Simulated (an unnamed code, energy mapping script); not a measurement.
# NaVS2: exchange couplings from total energies, part 2 of 3

How strongly do the moments of NaVS2 couple under PBE+U (3.2 eV)? The plan is to run several orders and fit a Heisenberg model.

PBE with U = 3.2 eV on V d, ortho-atomic projectors; plane waves, U on orthogonalised atomic orbitals unless named otherwise, collinear spin, no spin–orbit coupling.

So far. Step 4 (Order 1: parallel, cell A of 8 atoms): The run ends ferromagnetic.

## (5) Order 2: compensated +−, cell A of 8 atoms

This order reverses 4 of the 6 neighbours at 3.60 Å, 4 of the 6 neighbours at 6.23 Å and 4 of the 6 neighbours at 6.79 Å, counted for an average magnetic atom.

The input, input.yaml:

```yaml
crystal:
  lattice:
    - [-1.79930101, 3.116480768, 0.0]
    - [-5.39790303, -3.116480768, 0.0]
    - [1.79930101, 1.038826923, 6.461054698]
  atoms:
    - { symbol: Na, position: [0.5, 0.0, 0.5] }
    - { symbol: Na, position: [0.0, 0.5, 0.5] }
    - { symbol: V, position: [0.5, 0.5, 0.0], spin: 2.0 }
    - { symbol: V, position: [0.0, 0.0, 0.0], spin: -2.0 }
    - { symbol: S, position: [0.5, 0.76437887, 0.79313661] }
    - { symbol: S, position: [0.0, 0.26437887, 0.79313661] }
    - { symbol: S, position: [0.5, 0.23562113, 0.20686339] }
    - { symbol: S, position: [0.0, 0.73562113, 0.20686339] }
magnetization:
  spin_polarized: true
kpoints:
  mp_grid: { grid: [7, 5, 4] }
hamiltonian:
  xc: pbe
  hubbard:
    sites:
      - { species: V, l: d, u_eff: 3.2 }
      - { site: 2, l: d, u_eff: 3.2, starting_ns: [{ spin: up, occupation_matrix: v2_major }, { spin: down, occupation_matrix: v2_minor }] }
      - { site: 3, l: d, u_eff: 3.2, starting_ns: [{ spin: up, occupation_matrix: v2_minor }, { spin: down, occupation_matrix: v2_major }] }
    projectors: ortho-atomic
    occupation_matrices:
      v2_major:
        matrix:
          - [0.105, 0.0, 0.0, 0.0, 0.0]
          - [0.0, 0.65, 0.0, 0.0, 0.306]
          - [0.0, 0.0, 0.65, 0.306, 0.0]
          - [0.0, 0.0, 0.306, 0.704, 0.0]
          - [0.0, 0.306, 0.0, 0.0, 0.704]
      v2_minor:
        matrix:
          - [0.067, 0.0, 0.0, 0.0, 0.0]
          - [0.0, 0.188, 0.0, 0.0, -0.095]
          - [0.0, 0.0, 0.188, -0.095, 0.0]
          - [0.0, 0.0, -0.095, 0.123, 0.0]
          - [0.0, -0.095, 0.0, 0.0, 0.123]
scf:
  occupations: { method: fermi_dirac, width: 0.05 }
output:
  eigenvalues: true
  write_density: true
  write_potential: true
  elf: true
  volumetric_format: npy
```

The run is started by

```
dft run input.yaml --threads 4 --pin off --max-ram 8192MiB --backend cpu --events-out ev --progress --plain --runs-dir out
```

Numbers of over 12 decimals in the logs are rounded to 6 here.

The program printed:

```text
[...]
Crystal: 8 atoms, lattice volume = 144.921 Å³
Basis set: ecut = 420 eV, 2823 PW (Γ)
Bands: 44, of which v1, the nominal top of the filled ones, is band 34 counted from 1 (33 counted from 0)
Symmetry: 4 space group operations
[...]
k-points: 44 of 140
[...]
Starting moments: Σ|m| = 4 μB on 2 of 8 sites
Starting magnetic order: antiferromagnet; a translation exchanges its spin sublattices: spin-degenerate at every k-point
[...]
the translation (0.5, 0.5, 0) carries every atom to within crystal.symmetry.tolerance of an atom of its element with the starting moment reversed, but both spin channels are solved: the dense FFT box has an odd point count along it
SCF iter   1: F=—  HF=-12410.382991 eV  |F-HF|=—  |Δ(HF+E_count)|=         —  Δρ=3.55e-2 (↑3.55e-2 ↓3.55e-2)  dr2=4.81e0  dr2_m=5.72e-1  M=0.000 μB ∫|m|=4.364 μB  β_m=1.00  ethr=3.10e-3  ⟨swp⟩=6.1  Hψ=13741  notcnv=0  defer=15
[...]
SCF iter  20: F=-12409.918653 eV  HF=-12409.918653 eV  |F-HF|=5.30e-8  |Δ(HF+E_count)|=   1.55e-7  Δρ=4.62e-6 (↑4.62e-6 ↓4.58e-6)  dr2=2.28e-8  dr2_m=1.37e-8  M=-0.000 μB ∫|m|=4.467 μB  ethr=1.47e-10  ⟨swp⟩=8.0  Hψ=15279  notcnv=0
SCF 1 converged in 20 iterations: F = -12409.918653 eV  dr2 = 2.28e-8
[...]
SCF converged after 20 iterations
Magnetization: -0.0000 μB (34.0000 up, 34.0000 down)
Absolute magnetization: 4.4640 μB (∫|ρ↑−ρ↓|, with the PAW one-centre terms)
[...]
Per-site moments (μB) at R_I (Å): [(-0.00700972, 1.159688), (0.00701166, 1.159688), (1.773228, 1.019053), (-1.773236, 1.019053), (0.016619, 1.019053), (-0.016619, 1.019053), (0.016619, 1.019053), (-0.016619, 1.019053)]
Free energy (F): -12409.918653 eV
[...]
Internal energy: -12409.918653 eV  (E = F + TS)
E sigma→0 (E₀):  -12409.918653 eV
Entropy (-TS):   -0.000000 eV (-0.000 meV/atom)
Fermi energy:    7.795585 eV
[...]
--- Specified on-site occupations, and those of the state reported ---
  electrons in the specified blocks: 7.0040 specified, 7.0017 found
[...]
--- Band table (eV; the first three rows and the last of 88) ---
  k-point 0 ↑: bands = [... 30 lower, 6.0160, 6.5836, 7.0712, 7.0812, 8.4852, 9.3761, 9.8542, 10.0930, ... 6 higher]
  k-point 1 ↑: bands = [... 30 lower, 5.8685, 6.0119, 7.0303, 7.0401, 8.5806, 9.5008, 9.8440, 10.0649, ... 6 higher]
  k-point 2 ↑: bands = [... 30 lower, 5.6442, 6.0071, 6.9895, 6.9993, 8.6372, 9.5781, 9.8320, 10.0394, ... 6 higher]
  k-point 43 ↓: bands = [... 30 lower, 5.4609, 5.5571, 6.1151, 6.3755, 8.5957, 9.5367, 9.9339, 10.2281, ... 6 higher]
Occupation matrices written to <dir>
```

Wall time 32 s (4 threads of Arm Neoverse N1, shared host); peak memory 0.82 GiB.

Spin moment in the sphere by atom:

| atom | spin moment in the sphere (μB) |
| --- | --- |
| Na1 | -0.01 |
| Na2 | 0.01 |
| V3 | 1.77 |
| V4 | -1.77 |
| S5 | 0.02 |
| S6 | -0.02 |
| S7 | 0.02 |
| S8 | -0.02 |

The run ends antiferromagnetic, 3.96 meV a magnetic atom above the parallel order of its cell.

Spin density in the bc plane at fractional x = 0.000, with atoms of Na and V and S within 0.2 Å of it.

Ten even steps from '0' (-2.2 e/Å³) to '9' (0.0 e/Å³), each cell a mean:
```
48999999999999853
99999999999999989
99999999999999999
99999999999999999
99999999999999999
99999999999999999
99999999999999999
99999999999999999
99999999999999999
99999999999999999
99999999999999999
99999999999999999
99999999999999999
99999999999999999
99999999999999999
99999999999999999
66799999999999998
03799999999999983
```
Columns run along b (6.2 Å), rows up along c (6.8 Å). Atoms in or near the plane, at fractional coordinates: Na at (0.50, 0.50), V at (0.00, 0.00), S at (0.26, 0.79), S at (0.74, 0.21).

ELF in the bc plane at fractional x = 0.000, with atoms of Na and V and S within 0.2 Å of it. It is the smooth field of the valence electrons, not physical close to the nuclei.

Ten even steps from '_' (0.01) to '@' (0.89), each cell a mean:
```
%%++..==######**::..........--%%%%
==::++@@%%%%@@%%==..______..::==++
..==@@%%==--%%%%++..______....____
--%%@@**__::%%%%==________..______
++%%@@##==##@@##::______________..
++%%@@@@@@@@%%==________________..
==##@@@@@@%%--__::--..____________
..++####**--__--****++..__________
__..::::..__::**--==**..____..____
____________--**==**--__::++++==..
..__________..++++--__--##@@@@%%++
::__________________==%%@@@@@@@@##
::________________--%%@@%%%%@@@@##
..____....______..**%%##::::%%@@##
______....______::##%%++..==@@@@==
::::......______::##@@##**%%@@++..
####++..________::++%%%%%%%%++::**
##%%==..::----::..::++**++--..++%%
```
Columns run along b (6.2 Å), rows up along c (6.8 Å). Atoms in or near the plane, at fractional coordinates: Na at (0.50, 0.50), V at (0.00, 0.00), S at (0.26, 0.79), S at (0.74, 0.21).

## (6) Run 3 (parallel; cell B, 12 atoms)

A new cell needs its own zero of energy.

The input, input.yaml:

```yaml
crystal:
  lattice:
    - [-5.39790303, -3.116480768, 0.0]
    - [-5.39790303, 3.116480768, 0.0]
    - [-1.79930101, -1.038826923, -6.461054698]
  atoms:
    - { symbol: Na, position: [0.166666667, 0.666666667, 0.5] }
    - { symbol: Na, position: [0.833333333, 0.333333333, 0.5] }
    - { symbol: Na, position: [0.5, 0.0, 0.5] }
    - { symbol: V, position: [0.666666667, 0.666666667, 0.0], spin: 2.0 }
    - { symbol: V, position: [0.333333333, 0.333333333, 0.0], spin: 2.0 }
    - { symbol: V, position: [0.0, 0.0, 0.0], spin: 2.0 }
    - { symbol: S, position: [0.931045537, 0.666666667, 0.20686339] }
    - { symbol: S, position: [0.597712203, 0.333333333, 0.20686339] }
    - { symbol: S, position: [0.26437887, 0.0, 0.20686339] }
    - { symbol: S, position: [0.402287797, 0.666666667, 0.79313661] }
    - { symbol: S, position: [0.068954463, 0.333333333, 0.79313661] }
    - { symbol: S, position: [0.73562113, 0.0, 0.79313661] }
magnetization:
  spin_polarized: true
kpoints:
  mp_grid: { grid: [5, 5, 4] }
hamiltonian:
  xc: pbe
  hubbard:
    sites:
      - { species: V, l: d, u_eff: 3.2 }
      - { site: 3, l: d, u_eff: 3.2, starting_ns: [{ spin: up, occupation_matrix: v2_major }, { spin: down, occupation_matrix: v2_minor }] }
      - { site: 4, l: d, u_eff: 3.2, starting_ns: [{ spin: up, occupation_matrix: v2_major }, { spin: down, occupation_matrix: v2_minor }] }
      - { site: 5, l: d, u_eff: 3.2, starting_ns: [{ spin: up, occupation_matrix: v2_major }, { spin: down, occupation_matrix: v2_minor }] }
    projectors: ortho-atomic
    occupation_matrices:
      v2_major:
        matrix:
          - [0.105, 0.0, 0.0, 0.0, 0.0]
          - [0.0, 0.65, 0.0, 0.0, 0.306]
          - [0.0, 0.0, 0.65, 0.306, 0.0]
          - [0.0, 0.0, 0.306, 0.704, 0.0]
          - [0.0, 0.306, 0.0, 0.0, 0.704]
      v2_minor:
        matrix:
          - [0.067, 0.0, 0.0, 0.0, 0.0]
          - [0.0, 0.188, 0.0, 0.0, -0.095]
          - [0.0, 0.0, 0.188, -0.095, 0.0]
          - [0.0, 0.0, -0.095, 0.123, 0.0]
          - [0.0, -0.095, 0.0, 0.0, 0.123]
scf:
  occupations: { method: fermi_dirac, width: 0.05 }
output:
  eigenvalues: true
```

The program printed:

```text
[...]
Crystal: 12 atoms, lattice volume = 217.382 Å³
Basis set: ecut = 420 eV, 4275 PW (Γ)
Bands: 66, of which v1, the nominal top of the filled ones, is band 51 counted from 1 (50 counted from 0)
Symmetry: 12 space group operations
[...]
k-points: 33 of 100
[...]
Starting moments: Σ|m| = 6 μB on 3 of 12 sites
[...]
k-point 0 ↑: bands = [... 47 lower, 6.4066, 6.4066, 6.4853, 6.4853, 6.6250, 7.0931, 7.0931, 8.5123, ... 11 higher]
  k-point 1 ↑: bands = [... 47 lower, 5.8867, 6.4082, 6.4082, 6.4839, 6.4839, 7.0519, 7.0519, 8.5124, ... 11 higher]
  k-point 2 ↑: bands = [... 47 lower, 5.2721, 6.4098, 6.4098, 6.4825, 6.4825, 7.0111, 7.0111, 8.5125, ... 11 higher]
  k-point 32 ↓: bands = [... 47 lower, 6.1575, 9.2726, 9.5150, 9.6184, 10.4230, 10.4619, 10.7044, 10.7301, ... 11 higher]
Occupation matrices written to <dir>
[key lines of the parts left out:]
SCF converged after 12 iterations
Magnetization: 6.0000 μB (54.0000 up, 48.0000 down)
Free energy (F): -18614.890396 eV
Fermi energy:    7.808081 eV
```

Run time: 35 s. Hardware: 4 threads; peak memory 1.3 GiB; 2.3 min of CPU time.

The run ends ferromagnetic. For each magnetic atom its energy differs from the parallel run of the first cell by -0.18 meV, an error that one common reference would have brought in.

## (7) Order 4: uncompensated ++−, cell B of 12 atoms

This order reverses 4 of the 6 neighbours at 3.60 Å, 0 of the 6 neighbours at 6.23 Å and 2.67 of the 6 neighbours at 6.79 Å, counted for an average magnetic atom.

input.yaml: that of step 6 with these lines changed.

```diff
@@ -11,3 +11,3 @@
     - { symbol: V, position: [0.333333333, 0.333333333, 0.0], spin: 2.0 }
-    - { symbol: V, position: [0.0, 0.0, 0.0], spin: 2.0 }
+    - { symbol: V, position: [0.0, 0.0, 0.0], spin: -2.0 }
     - { symbol: S, position: [0.931045537, 0.666666667, 0.20686339] }
@@ -29,3 +29,3 @@
       - { site: 4, l: d, u_eff: 3.2, starting_ns: [{ spin: up, occupation_matrix: v2_major }, { spin: down, occupation_matrix: v2_minor }] }
-      - { site: 5, l: d, u_eff: 3.2, starting_ns: [{ spin: up, occupation_matrix: v2_major }, { spin: down, occupation_matrix: v2_minor }] }
+      - { site: 5, l: d, u_eff: 3.2, starting_ns: [{ spin: up, occupation_matrix: v2_minor }, { spin: down, occupation_matrix: v2_major }] }
     projectors: ortho-atomic
```

The program printed:

```text
[...]
Crystal: 12 atoms, lattice volume = 217.382 Å³
Basis set: ecut = 420 eV, 4275 PW (Γ)
Bands: 66, of which v1, the nominal top of the filled ones, is band 51 counted from 1 (50 counted from 0)
Symmetry: 4 space group operations
[...]
k-points: 33 of 100
[...]
Starting moments: Σ|m| = 6 μB on 3 of 12 sites
[...]
k-point 0 ↑: bands = [... 47 lower, 6.4079, 6.4903, 6.5966, 7.0815, 7.0815, 8.5310, 8.5868, 9.5661, ... 11 higher]
  k-point 1 ↑: bands = [... 47 lower, 5.8716, 6.4492, 6.4522, 7.0405, 7.0405, 8.5314, 8.6958, 9.5924, ... 11 higher]
  k-point 2 ↑: bands = [... 47 lower, 5.7135, 6.4112, 6.4873, 6.9997, 6.9997, 8.5312, 8.7457, 9.5702, ... 11 higher]
  k-point 32 ↓: bands = [... 47 lower, 6.1146, 6.2994, 6.6774, 8.6267, 9.5095, 9.6002, 9.8504, 9.8731, ... 11 higher]
Occupation matrices written to <dir>
[key lines of the parts left out:]
SCF converged after 14 iterations
Magnetization: 2.0000 μB (52.0000 up, 50.0000 down)
Free energy (F): -18614.883309 eV
Fermi energy:    7.795824 eV
```

Wall time 41 s (4 threads); peak memory 1.3 GiB.

The run ends ferrimagnetic, 2.36 meV a magnetic atom above the parallel order of its cell.

## (8) Run 5 (parallel; cell C, 8 atoms)

A new cell needs its own zero of energy.

The input, input.yaml:

```yaml
crystal:
  lattice:
    - [1.79930101, -3.116480768, 0.0]
    - [3.59860202, 0.0, 0.0]
    - [1.79930101, -1.038826922, 12.922109396]
  atoms:
    - { symbol: Na, position: [0.75, 0.75, 0.75] }
    - { symbol: Na, position: [0.25, 0.25, 0.25] }
    - { symbol: V, position: [0.0, 0.0, 0.0], spin: 2.0 }
    - { symbol: V, position: [0.5, 0.5, 0.5], spin: 2.0 }
    - { symbol: S, position: [0.867810565, 0.867810565, 0.396568305] }
    - { symbol: S, position: [0.367810565, 0.367810565, 0.896568305] }
    - { symbol: S, position: [0.632189435, 0.632189435, 0.103431695] }
    - { symbol: S, position: [0.132189435, 0.132189435, 0.603431695] }
magnetization:
  spin_polarized: true
kpoints:
  mp_grid: { grid: [8, 8, 8] }
hamiltonian:
  xc: pbe
  hubbard:
    sites:
      - { species: V, l: d, u_eff: 3.2 }
      - { site: 2, l: d, u_eff: 3.2, starting_ns: [{ spin: up, occupation_matrix: v2_major }, { spin: down, occupation_matrix: v2_minor }] }
      - { site: 3, l: d, u_eff: 3.2, starting_ns: [{ spin: up, occupation_matrix: v2_major }, { spin: down, occupation_matrix: v2_minor }] }
    projectors: ortho-atomic
    occupation_matrices:
      v2_major:
        matrix:
          - [0.105, 0.0, 0.0, 0.0, 0.0]
          - [0.0, 0.65, 0.0, 0.0, 0.306]
          - [0.0, 0.0, 0.65, 0.306, 0.0]
          - [0.0, 0.0, 0.306, 0.704, 0.0]
          - [0.0, 0.306, 0.0, 0.0, 0.704]
      v2_minor:
        matrix:
          - [0.067, 0.0, 0.0, 0.0, 0.0]
          - [0.0, 0.188, 0.0, 0.0, -0.095]
          - [0.0, 0.0, 0.188, -0.095, 0.0]
          - [0.0, 0.0, -0.095, 0.123, 0.0]
          - [0.0, -0.095, 0.0, 0.0, 0.123]
scf:
  occupations: { method: fermi_dirac, width: 0.05 }
output:
  eigenvalues: true
```

The program printed:

```text
[...]
Crystal: 8 atoms, lattice volume = 144.921 Å³
Basis set: ecut = 420 eV, 2803 PW (Γ)
Bands: 44, of which v1, the nominal top of the filled ones, is band 34 counted from 1 (33 counted from 0)
Symmetry: 24 space group operations
[...]
k-points: 65 of 512
[...]
Starting moments: Σ|m| = 4 μB on 2 of 8 sites
[...]
k-point 0 ↑: bands = [... 30 lower, 5.2720, 6.6251, 7.0112, 7.0112, 7.0933, 7.0933, 8.5632, 8.7937, ... 6 higher]
  k-point 1 ↑: bands = [... 30 lower, 5.2714, 6.5652, 7.0143, 7.0143, 7.0901, 7.0901, 8.5807, 8.7895, ... 6 higher]
  k-point 2 ↑: bands = [... 30 lower, 5.3480, 6.4000, 7.0231, 7.0231, 7.0811, 7.0811, 8.6237, 8.7766, ... 6 higher]
  k-point 64 ↓: bands = [... 30 lower, 5.3418, 5.3464, 9.6182, 9.7024, 10.4652, 10.6313, 10.9134, 10.9883, ... 6 higher]
Occupation matrices written to <dir>
[key lines of the parts left out:]
SCF converged after 12 iterations
Magnetization: 4.0000 μB (36.0000 up, 32.0000 down)
Free energy (F): -12409.926669 eV
Fermi energy:    7.808974 eV
```

Elapsed: 31 s, on 4 threads; peak memory 0.99 GiB.

The run ends ferromagnetic. For each magnetic atom its energy differs from the parallel run of the first cell by -0.05 meV, an error that one common reference would have brought in.

## (9) Run 6 (compensated +−; cell C, 8 atoms)

This order reverses 0 of the 6 neighbours at 3.60 Å, 0 of the 6 neighbours at 6.23 Å and 6 of the 6 neighbours at 6.79 Å, counted for an average magnetic atom.

input.yaml: that of step 8 with these lines changed.

```diff
@@ -9,3 +9,3 @@
     - { symbol: V, position: [0.0, 0.0, 0.0], spin: 2.0 }
-    - { symbol: V, position: [0.5, 0.5, 0.5], spin: 2.0 }
+    - { symbol: V, position: [0.5, 0.5, 0.5], spin: -2.0 }
     - { symbol: S, position: [0.867810565, 0.867810565, 0.396568305] }
@@ -24,3 +24,3 @@
       - { site: 2, l: d, u_eff: 3.2, starting_ns: [{ spin: up, occupation_matrix: v2_major }, { spin: down, occupation_matrix: v2_minor }] }
-      - { site: 3, l: d, u_eff: 3.2, starting_ns: [{ spin: up, occupation_matrix: v2_major }, { spin: down, occupation_matrix: v2_minor }] }
+      - { site: 3, l: d, u_eff: 3.2, starting_ns: [{ spin: up, occupation_matrix: v2_minor }, { spin: down, occupation_matrix: v2_major }] }
     projectors: ortho-atomic
```

The program printed:

```text
[...]
Crystal: 8 atoms, lattice volume = 144.921 Å³
Basis set: ecut = 420 eV, 2803 PW (Γ)
Bands: 44, of which v1, the nominal top of the filled ones, is band 34 counted from 1 (33 counted from 0)
Symmetry: 12 space group operations
[...]
k-points: 65 of 512
[...]
Starting moments: Σ|m| = 4 μB on 2 of 8 sites
[...]
k-point 0 ↑: bands = [... 30 lower, 6.9889, 6.9889, 7.0784, 7.0784, 8.6684, 9.7475, 10.0898, 10.0898, ... 6 higher]
  k-point 1 ↑: bands = [... 30 lower, 6.9918, 6.9918, 7.0756, 7.0756, 8.6765, 9.7527, 10.0898, 10.0898, ... 6 higher]
  k-point 2 ↑: bands = [... 30 lower, 6.9995, 6.9995, 7.0677, 7.0677, 8.6947, 9.7648, 10.0898, 10.0898, ... 6 higher]
  k-point 64 ↓: bands = [... 30 lower, 5.2907, 5.3013, 6.3953, 6.4662, 8.5297, 9.4800, 9.6574, 9.8950, ... 6 higher]
Occupation matrices written to <dir>
[key lines of the parts left out:]
SCF converged after 12 iterations
Magnetization: 0.0000 μB (34.0000 up, 34.0000 down)
Free energy (F): -12409.927068 eV
Fermi energy:    7.805818 eV
```

Elapsed: 29 s, on 4 threads; peak memory 1 GiB; 1.9 min of CPU time.

The run ends antiferromagnetic, 0.20 meV a magnetic atom below the parallel order of its cell.

## (10) Parallel start in cell D (8 atoms)

A new cell needs its own zero of energy.

This run holds the same structure in another cell (b 3.599 → 6.233 Å, c 13.088 → 6.787 Å, α 82.1 → 98.8°, β 82.1 → 105.4°, γ 60.0 → 90.0°).

The input, input.yaml:

```yaml
crystal:
  lattice:
    - [-3.59860202, 0.0, 0.0]
    - [0.0, 6.232961536, 0.0]
    - [1.79930101, -1.038826923, -6.461054698]
  atoms:
    - { symbol: Na, position: [0.25, 0.75, 0.5] }
    - { symbol: Na, position: [0.75, 0.25, 0.5] }
    - { symbol: V, position: [0.0, 0.0, 0.0], spin: 2.0 }
    - { symbol: V, position: [0.5, 0.5, 0.0], spin: 2.0 }
    - { symbol: S, position: [0.603431695, 0.867810565, 0.20686339] }
    - { symbol: S, position: [0.103431695, 0.367810565, 0.20686339] }
    - { symbol: S, position: [0.896568305, 0.632189435, 0.79313661] }
    - { symbol: S, position: [0.396568305, 0.132189435, 0.79313661] }
magnetization:
  spin_polarized: true
kpoints:
  mp_grid: { grid: [7, 4, 7] }
hamiltonian:
  xc: pbe
  hubbard:
    sites:
      - { species: V, l: d, u_eff: 3.2 }
      - { site: 2, l: d, u_eff: 3.2, starting_ns: [{ spin: up, occupation_matrix: v2_major }, { spin: down, occupation_matrix: v2_minor }] }
      - { site: 3, l: d, u_eff: 3.2, starting_ns: [{ spin: up, occupation_matrix: v2_major }, { spin: down, occupation_matrix: v2_minor }] }
    projectors: ortho-atomic
    occupation_matrices:
      v2_major:
        matrix:
          - [0.105, 0.0, 0.0, 0.0, 0.0]
          - [0.0, 0.65, 0.0, 0.0, 0.306]
          - [0.0, 0.0, 0.65, 0.306, 0.0]
          - [0.0, 0.0, 0.306, 0.704, 0.0]
          - [0.0, 0.306, 0.0, 0.0, 0.704]
      v2_minor:
        matrix:
          - [0.067, 0.0, 0.0, 0.0, 0.0]
          - [0.0, 0.188, 0.0, 0.0, -0.095]
          - [0.0, 0.0, 0.188, -0.095, 0.0]
          - [0.0, 0.0, -0.095, 0.123, 0.0]
          - [0.0, -0.095, 0.0, 0.0, 0.123]
scf:
  occupations: { method: fermi_dirac, width: 0.05 }
output:
  eigenvalues: true
```

The program printed:

```text
[...]
Crystal: 8 atoms, lattice volume = 144.921 Å³
Basis set: ecut = 420 eV, 2815 PW (Γ)
Bands: 44, of which v1, the nominal top of the filled ones, is band 34 counted from 1 (33 counted from 0)
Symmetry: 8 space group operations
[...]
k-points: 60 of 196
[...]
Starting moments: Σ|m| = 4 μB on 2 of 8 sites
[...]
k-point 0 ↑: bands = [... 30 lower, 5.5998, 5.8725, 6.2899, 6.6251, 7.0932, 7.0933, 8.5633, 8.6236, ... 6 higher]
  k-point 1 ↑: bands = [... 30 lower, 5.5898, 5.8546, 6.2919, 6.3379, 7.0776, 7.0777, 8.6190, 8.6382, ... 6 higher]
  k-point 2 ↑: bands = [... 30 lower, 5.5674, 5.7244, 5.8014, 6.2962, 7.0429, 7.0429, 8.6076, 8.7404, ... 6 higher]
  k-point 59 ↓: bands = [... 30 lower, 5.6204, 5.6385, 9.2873, 9.3695, 10.7590, 10.7601, 10.7910, 10.7931, ... 6 higher]
Occupation matrices written to <dir>
[key lines of the parts left out:]
SCF converged after 12 iterations
Magnetization: 4.0000 μB (36.0000 up, 32.0000 down)
Free energy (F): -12409.926558 eV
Fermi energy:    7.809397 eV
```

Elapsed: 28 s, on 4 threads; peak memory 0.95 GiB.

The run ends ferromagnetic. For each magnetic atom its energy differs from the parallel run of the first cell by 0.01 meV, an error that one common reference would have brought in.

[end of part 2 of 3]

[Logs and program files are shortened in this print: banners, set-up blocks, solver, clock and traceback lines can be left out without a mark of their own.]

[Logs are printed without paths, hosts, clocks, repeated set-up lines and the standing remarks that a program may print on its own settings, such as how far it seeks lower states.]

[Hosts, paths, dates, database ids (printed as entryN), source tags and the programs' standing remarks are cut or masked in the printed files.]

[Where a cell is said to come from a database of computed structures, the database is the Materials Project.]
